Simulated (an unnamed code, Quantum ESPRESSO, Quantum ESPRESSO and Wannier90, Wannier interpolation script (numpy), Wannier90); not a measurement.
**Berry curvature and Hall response of CrTe**

Wanted: a Wannier model of CrTe with spin–orbit coupling, checked against the run, and its Hall response.

Program: Quantum ESPRESSO and Wannier90. Level of theory: PBE, plane waves, spinors with spin–orbit coupling; Wannier interpolation. Results are calculated unless marked as measured.

## (1) Set-up

The structure is hexagonal, space group P6_3/mmc (No. 194). The conventional cell has a = 3.981 Å, b = 3.981 Å, c = 6.211 Å, α = 90.00°, β = 90.00°, γ = 120.00°. Nearest to Cr lie 6 Te at 2.77 Å and 2 Cr at 3.11 Å. Nearest to Te lie 6 Cr at 2.77 Å. Farther neighbours and most contacts between anions are not listed.

The cell is taken from the Crystallography Open Database. 

## (2) Self-consistent run

Without spin–orbit coupling the anomalous Hall conductivity of a collinear magnet vanishes, so the run uses two-component states. It also sets the energy scale for the windows of the Wannier step. With the coupling on, the direction of the moments lowers the symmetry and decides which components may be finite.

Starting order: parallel moments, majority spin along (0.00, 0.00, 1.00).

The input, scf.in:

```
&control
  calculation = 'scf', prefix = 'w', outdir = './tmp', pseudo_dir = './pseudo'
/
&system
  ibrav = 0, nat = 4, ntyp = 2
  ecutwfc = 80
  occupations = 'smearing', smearing = 'fd', degauss = 0.003675
  nbnd = 79
  noncolin = .true., lspinorb = .true.
  starting_magnetization(1) = 0.321, angle1(1) = 0.0000, angle2(1) = 0.0000
/
&electrons
  conv_thr = 1e-09, mixing_beta = 0.4, mixing_mode = 'plain', electron_maxstep = 100
/
CELL_PARAMETERS angstrom
 3.98100000 0.00000000 0.00000000
 -1.99050000 3.44764713 0.00000000
 0.00000000 0.00000000 6.21100000
ATOMIC_SPECIES
 Cr 1.0 Cr.upf
 Te 1.0 Te.upf
ATOMIC_POSITIONS crystal
 Cr 0.00000000 0.00000000 0.00000000
 Cr 0.00000000 0.00000000 0.50000000
 Te 0.33333333 0.66666667 0.25000000
 Te 0.66666667 0.33333333 0.75000000
K_POINTS automatic
 6 6 4 0 0 0
```

Launch:

```console
$ OMP_NUM_THREADS=1 mpirun -n 16 pw.x -nk 8 -in scf.in > scf.out
```

Log:

```text
[excerpt: banner, timings and solver notes left out]
Program PWSCF v.7.5 starts
     bravais-lattice index     =            0
     lattice parameter (alat)  =       7.5230  a.u.
     unit-cell volume          =     575.2718 (a.u.)^3
     number of atoms/cell      =            4
     number of atomic types    =            2
     number of electrons       =        60.00
     number of Kohn-Sham states=           79
     kinetic-energy cutoff     =      80.0000  Ry
     charge density cutoff     =     320.0000  Ry
     scf convergence threshold =      1.0E-09
     mixing beta               =       0.4000
     number of iterations used =            8  plain     mixing
     Exchange-correlation= PBE
                           (   1   4   3   4   0   0   0)
     Noncollinear calculation with spin-orbit
     celldm(1)=   7.523000  celldm(2)=   0.000000  celldm(3)=   0.000000
     celldm(4)=   0.000000  celldm(5)=   0.000000  celldm(6)=   0.000000
     crystal axes: (cart. coord. in units of alat)
               a(1) = (   1.000000   0.000000   0.000000 )
               a(2) = (  -0.500000   0.866025   0.000000 )
               a(3) = (   0.000000   0.000000   1.560161 )
     reciprocal axes: (cart. coord. in units 2 pi/alat)
               b(1) = (  1.000000  0.577350 -0.000000 )
               b(2) = (  0.000000  1.154701  0.000000 )
               b(3) = (  0.000000 -0.000000  0.640960 )
     PseudoPot. # 1 for Cr read from file:
     ./pseudo/Cr.upf
     Pseudo is Norm-conserving + core correction, Zval = 14.0
     Generated using ONCVPSP code by D. R. Hamann
     PseudoPot. # 2 for Te read from file:
     ./pseudo/Te.upf
     Pseudo is Norm-conserving + core correction, Zval = 16.0
     Generated using ONCVPSP code by D. R. Hamann
     atomic species   valence    mass     pseudopotential
     Cr               14.00     1.00000     Cr( 1.00)
     Te               16.00     1.00000     Te( 1.00)
     24 Sym. Ops., with inversion, found (12 have fractional translation)
   Cartesian axes
     site n.     atom                  positions (alat units)
         1        Cr     tau(   1) = (   0.0000000   0.0000000   0.0000000  )
         2        Cr     tau(   2) = (   0.0000000   0.0000000   0.7800804  )
         3        Te     tau(   3) = (  -0.0000000   0.5773503   0.3900402  )
         4        Te     tau(   4) = (   0.5000000   0.2886751   1.1701206  )
     number of k points=    21  Fermi-Dirac smearing, width (Ry)=  0.0037
                       cart. coord. in units 2pi/alat
[... cut ...]
   -30.4041 -30.3995 -27.2718 -27.2680 -26.9985 -26.9437 -26.6599 -26.6548
   -24.7103 -24.7084 -24.6995 -24.6992 -24.6990 -24.6976 -24.6973 -24.6966
   -23.2499 -23.2488 -23.2446 -23.2441 -23.2382 -23.2366 -23.2360 -23.2348
   -23.2307 -23.2300 -23.2272 -23.2266   1.8718   1.8763   1.8887   1.8933
     7.3506   7.8815   7.9143   8.1843   8.2628   8.5544   9.0940   9.4159
     9.6954   9.7817  10.4394  10.5346  11.6117  11.8253  11.8585  12.2154
    12.3192  12.3472  12.8408  12.8774  14.4034  14.4636  14.7078  14.9637
    14.9772  15.2042  15.5138  15.5410  16.0834  16.1182  16.1618  16.8249
    16.8359  17.9598  19.0054  19.0587  19.8991  19.9306  20.1325
          k = 0.3333 0.5774-0.3205 (  6906 PWs)   bands (ev):
   -59.2628 -59.2628 -55.5909 -55.5909 -31.1357 -31.1348 -30.7708 -30.7707
   -30.4024 -30.4012 -27.2712 -27.2687 -26.9717 -26.9706 -26.6594 -26.6553
   -24.7103 -24.7084 -24.6995 -24.6990 -24.6984 -24.6984 -24.6973 -24.6966
   -23.2498 -23.2489 -23.2443 -23.2443 -23.2369 -23.2369 -23.2361 -23.2358
   -23.2304 -23.2300 -23.2272 -23.2269   1.8808   1.8855   1.8980   1.9029
     7.7278   7.9021   7.9202   8.0363   8.2504   8.3343   8.4302   8.7692
     9.9146   9.9876  10.8462  10.9772  11.7135  11.7297  11.9171  11.9229
    12.5007  12.5547  12.6102  12.6314  14.7810  14.7875  15.0877  15.0918
    15.2962  15.4196  15.6926  15.7369  15.9269  15.9764  17.4766  17.4797
    17.5022  17.5134  18.1860  18.3397  18.5435  18.5665  19.3143
     the Fermi energy is    13.6928 ev
!    total energy              =    -775.23104779 Ry
     estimated scf accuracy    <          1.1E-10 Ry
     smearing contrib. (-TS)   =      -0.00122470 Ry
     internal energy E=F+TS    =    -775.22982309 Ry
     The total energy is F=E-TS. E is the sum of the following terms:
     one-electron contribution =    -328.22958654 Ry
     hartree contribution      =     190.84228617 Ry
     xc contribution           =    -151.90023187 Ry
     ewald contribution        =    -485.94229085 Ry
     total magnetization       =     0.00     0.00     7.51 Bohr mag/cell
     absolute magnetization    =     7.96 Bohr mag/cell
     convergence has been achieved in  11 iterations
     XML data file, charge density, pseudopotentials, collected wavefunctions
     Called by init_run:
     Called by electrons:
     Called by c_bands:
     Called by *egterg:
     Called by h_psi:
                                        0.00s GPU  (     191 calls)
     General routines
     Parallel routines
=------------------------------------------------------------------------------=
   JOB DONE.
=------------------------------------------------------------------------------=
=------------------------------------------------------------------------------=
   JOB DONE.
=------------------------------------------------------------------------------=
```

Run time: 52 s. Hardware: 16 MPI ranks of Arm Neoverse V2, shared host.

This step gave:

| Item | Value |
| --- | --- |
| Fermi energy | 13.69 eV |
| magnetization | 0, 0, 7.51 μB |
| absolute magnetization | 7.96 μB |

Spin moment in the sphere by atom:

```tsv
atom	x (μB)	y (μB)	z (μB)	size
Cr1	0.00	0.00	3.50	3.50
Cr2	0.00	0.00	3.50	3.50
Te3	0.00	0.00	-0.08	0.08
Te4	0.00	0.00	-0.08	0.08
```

The run ends ferromagnetic, in the typed pattern.

## (3) Reference path

A path that lies mostly off the mesh serves as the test of the interpolation.

The input, bands.in:

```
&control
  calculation = 'bands', prefix = 'w', outdir = './tmp', pseudo_dir = './pseudo', verbosity = 'low'
/
&system
  ibrav = 0, nat = 4, ntyp = 2
  ecutwfc = 80
  occupations = 'smearing', smearing = 'fd', degauss = 0.003675
  nbnd = 79
  noncolin = .true., lspinorb = .true.
  starting_magnetization(1) = 0.321, angle1(1) = 0.0000, angle2(1) = 0.0000
/
&electrons
  conv_thr = 1e-09, mixing_beta = 0.4, mixing_mode = 'plain', electron_maxstep = 100, diago_full_acc = .true.
/
CELL_PARAMETERS angstrom
 3.98100000 0.00000000 0.00000000
 -1.99050000 3.44764713 0.00000000
 0.00000000 0.00000000 6.21100000
ATOMIC_SPECIES
 Cr 1.0 Cr.upf
 Te 1.0 Te.upf
ATOMIC_POSITIONS crystal
 Cr 0.00000000 0.00000000 0.00000000
 Cr 0.00000000 0.00000000 0.50000000
 Te 0.33333333 0.66666667 0.25000000
 Te 0.66666667 0.33333333 0.75000000
K_POINTS crystal_b
6
 0.00000000 0.00000000 0.00000000 10
 0.50000000 0.00000000 0.00000000 10
 0.33333333 0.33333333 0.00000000 10
 0.00000000 0.00000000 0.00000000 10
 0.00000000 0.00000000 0.50000000 10
 0.50000000 0.00000000 0.50000000 10
```

Launch:

```console
$ OMP_NUM_THREADS=1 mpirun -n 16 pw.x -nk 8 -in bands.in > bands.out
```

Log:

```text
[excerpt: banner, timings and solver notes left out]
[banner, memory and clock lines left out]
     bravais-lattice index     =            0
     lattice parameter (alat)  =       7.5230  a.u.
     unit-cell volume          =     575.2718 (a.u.)^3
     number of atoms/cell      =            4
     number of atomic types    =            2
     number of electrons       =        60.00
     number of Kohn-Sham states=           79
     kinetic-energy cutoff     =      80.0000  Ry
     charge density cutoff     =     320.0000  Ry
     Exchange-correlation= PBE
[...]
-23.2498 -23.2498 -23.2445 -23.2445 -23.2369 -23.2369 -23.2362 -23.2362
   -23.2305 -23.2305 -23.2267 -23.2267   1.7474   1.7474   1.7550   1.7550
     7.0543   7.0543   7.4516   7.4516   9.7731   9.7731   9.8852   9.8852
    10.5393  10.5393  10.7339  10.7339  11.4764  11.4764  12.0946  12.0946
    12.2248  12.2248  13.5596  13.5596  14.0792  14.0792  14.3573  14.3573
    15.5778  15.5778  15.6524  15.6524  15.9966  15.9966  16.0903  16.0903
    16.6622  16.6622  17.1094  17.1094  18.5810  18.5810  20.1086
     XML data file, pseudopotentials, collected wavefunctions
                                        0.00s GPU  (     419 calls)
                                        0.00s GPU  (     419 calls)
```

Run time: 85 s. Hardware: 16 MPI ranks.

## (4) States on the Wannier mesh

This interface needs every point of a uniform mesh, without symmetry, and many empty states for the outer window.

The input, nscf.in:

```
&control
  calculation = 'nscf', prefix = 'w', outdir = './tmp', pseudo_dir = './pseudo', verbosity = 'low'
/
&system
  ibrav = 0, nat = 4, ntyp = 2
  ecutwfc = 80
  occupations = 'smearing', smearing = 'fd', degauss = 0.003675
  nbnd = 98
  noncolin = .true., lspinorb = .true.
  starting_magnetization(1) = 0.321, angle1(1) = 0.0000, angle2(1) = 0.0000
  nosym = .true., noinv = .true.
/
&electrons
  conv_thr = 1e-09, mixing_beta = 0.4, mixing_mode = 'plain', electron_maxstep = 100, diago_full_acc = .true.
/
CELL_PARAMETERS angstrom
 3.98100000 0.00000000 0.00000000
 -1.99050000 3.44764713 0.00000000
 0.00000000 0.00000000 6.21100000
ATOMIC_SPECIES
 Cr 1.0 Cr.upf
 Te 1.0 Te.upf
ATOMIC_POSITIONS crystal
 Cr 0.00000000 0.00000000 0.00000000
 Cr 0.00000000 0.00000000 0.50000000
 Te 0.33333333 0.66666667 0.25000000
 Te 0.66666667 0.33333333 0.75000000
K_POINTS crystal
48
 0.0000000000 0.0000000000 0.0000000000 0.02083333
 0.0000000000 0.0000000000 0.3333333333 0.02083333
 0.0000000000 0.0000000000 0.6666666667 0.02083333
 ... (the rest of the uniform mesh)
```

Launch:

```console
$ OMP_NUM_THREADS=1 mpirun -n 16 pw.x -nk 8 -in nscf.in > nscf.out
```

Log:

```text
[excerpt: banner, timings and solver notes left out]
[banner, memory and clock lines left out]
     bravais-lattice index     =            0
     lattice parameter (alat)  =       7.5230  a.u.
     unit-cell volume          =     575.2718 (a.u.)^3
     number of atoms/cell      =            4
     number of atomic types    =            2
     number of electrons       =        60.00
     number of Kohn-Sham states=           98
     kinetic-energy cutoff     =      80.0000  Ry
     charge density cutoff     =     320.0000  Ry
[...]
15.1641  15.3922  15.5549  15.7113  15.9575  16.2251  16.7664  17.1410
    17.2927  17.4287  18.4524  18.6914  19.1457  19.2302  20.0060  20.1339
    20.2288  20.6290  20.8958  21.2403  21.4652  22.0818  22.3655  22.7780
    24.1555  24.7476  25.7811  26.1205  26.2003  26.5043  26.9774  27.0424
    27.6537  27.8903
     the Fermi energy is    13.7370 ev
     (compare with:    13.6928 eV, computed in scf)
     XML data file, pseudopotentials, collected wavefunctions
                                        0.00s GPU  (     240 calls)
                                        0.00s GPU  (     240 calls)
```

It took 89 s on 16 MPI ranks.

## (5) Overlaps, projections and spin matrices

Overlaps between neighbouring points give spreads and the position operator; the spin matrices serve the spin current.

The input, pw2wan.in:

```
&inputpp
  outdir = './tmp', prefix = 'w', seedname = 'w'
  write_mmn = .true., write_amn = .true., write_spn = .true., spn_formatted = .true.
/
```

Launch:

```console
$ OMP_NUM_THREADS=1 mpirun -n 16 pw2wannier90.x -in pw2wan.in > pw2wannier90.out
```

Log:

```text
[excerpt: banner, timings and solver notes left out]
[banner, memory and clock lines left out]
     Reading nscf_save data
     ./tmp/w.save/
     IMPORTANT: XC functional enforced from input :
     Exchange-correlation= PBE
                           (   1   4   3   4   0   0   0)
     Any further DFT definition will be discarded
     Please, verify this is what you really want
     Reading collected, re-writing distributed wavefunctions
      Spin CASE ( non-collinear )
  Wannier mode is: standalone
  -----------------
  *** Reading nnkp
  -----------------
[...]
0.000000    0.000000    0.000000  2  1  1    1.000000
[... cut ...]
  *** Compute  A projections
  Number of local k points =       48
  AMN calculated
  ---------------
  *** Compute  M
  ---------------
  Number of local k points =       48
  MMN calculated
  ------------------
  *** Compute  Spin
  ------------------
  Number of local k points =       48
  SPIN calculated
  *** Orbital terms are not computed
  *** SHC terms are not computed
  ----------------
  *** Write bands
  ----------------
  *** Plot info is not printed
  *** Parity info is not printed
  ------------
  *** Stop pp
  ------------
     Internal routines:
     Internal routines:
```

The job ended after 16 s (16 MPI ranks).

## (6) Wannier90

The subspace is chosen for smoothness across the zone with the frozen states kept; with no localisation steps the functions are the projections of the trial orbitals on that subspace.

The input, w.win:

```
num_wann = 40
num_bands = 62
exclude_bands = 1-36
dis_win_max = 23.73
dis_froz_max = 16.69
dis_num_iter = 100
dis_conv_tol = 1e-7
dis_mix_ratio = 0.8
num_iter = 0
conv_tol = 1e-6
conv_window = 4
num_print_cycles = 50
guiding_centres = true
spinors = true
spn_formatted = true
write_u_matrices = true
begin projections
f=0.000000,0.000000,0.000000:s;d
f=0.000000,0.000000,0.500000:s;d
f=0.333333,0.666667,0.250000:s;p
f=0.666667,0.333333,0.750000:s;p
end projections
begin unit_cell_cart
ang
 3.98100000 0.00000000 0.00000000
 -1.99050000 3.44764713 0.00000000
 0.00000000 0.00000000 6.21100000
end unit_cell_cart
begin atoms_frac
Cr 0.00000000 0.00000000 0.00000000
Cr 0.00000000 0.00000000 0.50000000
Te 0.33333333 0.66666667 0.25000000
Te 0.66666667 0.33333333 0.75000000
end atoms_frac
mp_grid = 4 4 3
begin kpoints
 0.0000000000 0.0000000000 0.0000000000
 0.0000000000 0.0000000000 0.3333333333
 0.0000000000 0.0000000000 0.6666666667
 ... (the rest of the uniform mesh)
end kpoints
```

Launch:

```console
$ OMP_NUM_THREADS=1 mpirun -n 16 wannier90.x w > wannier90.out
```

Log:

```text
[excerpt: banners, tables of k-points and intermediate centres left out]
                                    SYSTEM
                                    ------
                              Lattice Vectors (Ang)
                    a_1     3.981000   0.000000   0.000000
                    a_2    -1.990500   3.447647   0.000000
                    a_3     0.000000   0.000000   6.211000
                   Unit Cell Volume:      85.24649  (Ang^3)
                        Reciprocal-Space Vectors (Ang^-1)
                    b_1     1.578293   0.911228  -0.000000
                    b_2     0.000000   1.822456   0.000000
                    b_3     0.000000  -0.000000   1.011622
 *----------------------------------------------------------------------------*
 |   Site       Fractional Coordinate          Cartesian Coordinate (Ang)     |
 +----------------------------------------------------------------------------+
 | cr   1   0.00000   0.00000   0.00000   |    0.00000   0.00000   0.00000    |
 | cr   2   0.00000   0.00000   0.50000   |    0.00000   0.00000   3.10550    |
 | te   1   0.33333   0.66667   0.25000   |   -0.00000   2.29843   1.55275    |
 | te   2   0.66667   0.33333   0.75000   |    1.99050   1.14922   4.65825    |
 *----------------------------------------------------------------------------*
[... cut ...]
  WF centre and spread   22  ( -0.001376,  0.000720,  3.106105 )     1.48321537
  WF centre and spread   23  ( -0.000050, -0.000034,  3.105454 )     0.85849560
  WF centre and spread   24  ( -0.002531,  0.000776,  3.104355 )     1.48475439
  WF centre and spread   25  ( -0.000614,  2.298596,  1.552756 )     1.58833651
  WF centre and spread   26  ( -0.001109,  2.298977,  1.552767 )     1.64756124
  WF centre and spread   27  (  0.000353,  2.298262,  1.557312 )     3.54553947
  WF centre and spread   28  ( -0.007978,  2.300152,  1.549373 )     3.02472499
  WF centre and spread   29  ( -0.012075,  2.213571,  1.552537 )     2.80192577
  WF centre and spread   30  ( -0.031562,  2.255253,  1.552916 )     3.19992282
  WF centre and spread   31  ( -0.002519,  2.391983,  1.552303 )     2.80031116
  WF centre and spread   32  ( -0.048353,  2.376164,  1.552920 )     3.12985179
  WF centre and spread   33  (  1.990046,  1.149384,  4.658250 )     1.58812168
  WF centre and spread   34  (  1.989685,  1.149612,  4.658255 )     1.64950550
  WF centre and spread   35  (  1.989830,  1.148565,  4.662758 )     3.54827721
  WF centre and spread   36  (  1.978779,  1.154539,  4.654906 )     3.00933533
  WF centre and spread   37  (  1.981374,  1.234873,  4.658579 )     2.79715418
  WF centre and spread   38  (  1.967477,  1.229157,  4.658218 )     3.16211662
  WF centre and spread   39  (  1.989018,  1.063634,  4.658401 )     2.80198859
  WF centre and spread   40  (  1.949433,  1.087071,  4.658075 )     3.18597533
  Sum of centres and spreads ( 15.091496, 27.882223, 86.950758 )    99.50159107
         Spreads (Ang^2)       Omega I      =    57.889084759
        ================       Omega D      =     2.937128463
                               Omega OD     =    38.675377927
    Final Spread (Ang^2)       Omega Total  =    99.501591149
 Writing checkpoint file w.chk... done
 *---------------------------------------------------------------------------*
 |                               PLOTTING                                    |
 *---------------------------------------------------------------------------*
 *===========================================================================*
 *===========================================================================*
 All done: wannier90 exiting
```

Wannier90's subspace iteration was stopped at its cap, which is common practice; the check of the interpolation is the first test of the model.

This step gave:

| Quantity | Value |
| --- | --- |
| gauge-invariant spread | 57.89 Å² |
| diagonal spread | 2.937 Å² |
| off-diagonal spread | 38.68 Å² |
| total spread | 99.50 Å² |

(Continued in part 2 of 3.)

[Logs and program files are shortened in this print: banners, set-up blocks, solver, clock and traceback lines can be left out without a mark of their own.]

[Logs are printed without paths, hosts, clocks, repeated set-up lines and the standing remarks that a program may print on its own settings, such as how far it seeks lower states.]

[Hosts, paths, dates, database ids (printed as entryN), source tags and the programs' standing remarks are cut or masked in the printed files.]

[Where a cell is said to come from a database of computed structures, the database is the Materials Project.]

[Lattice constants of own cells that a recipe calls measured were typed without a cited source.]
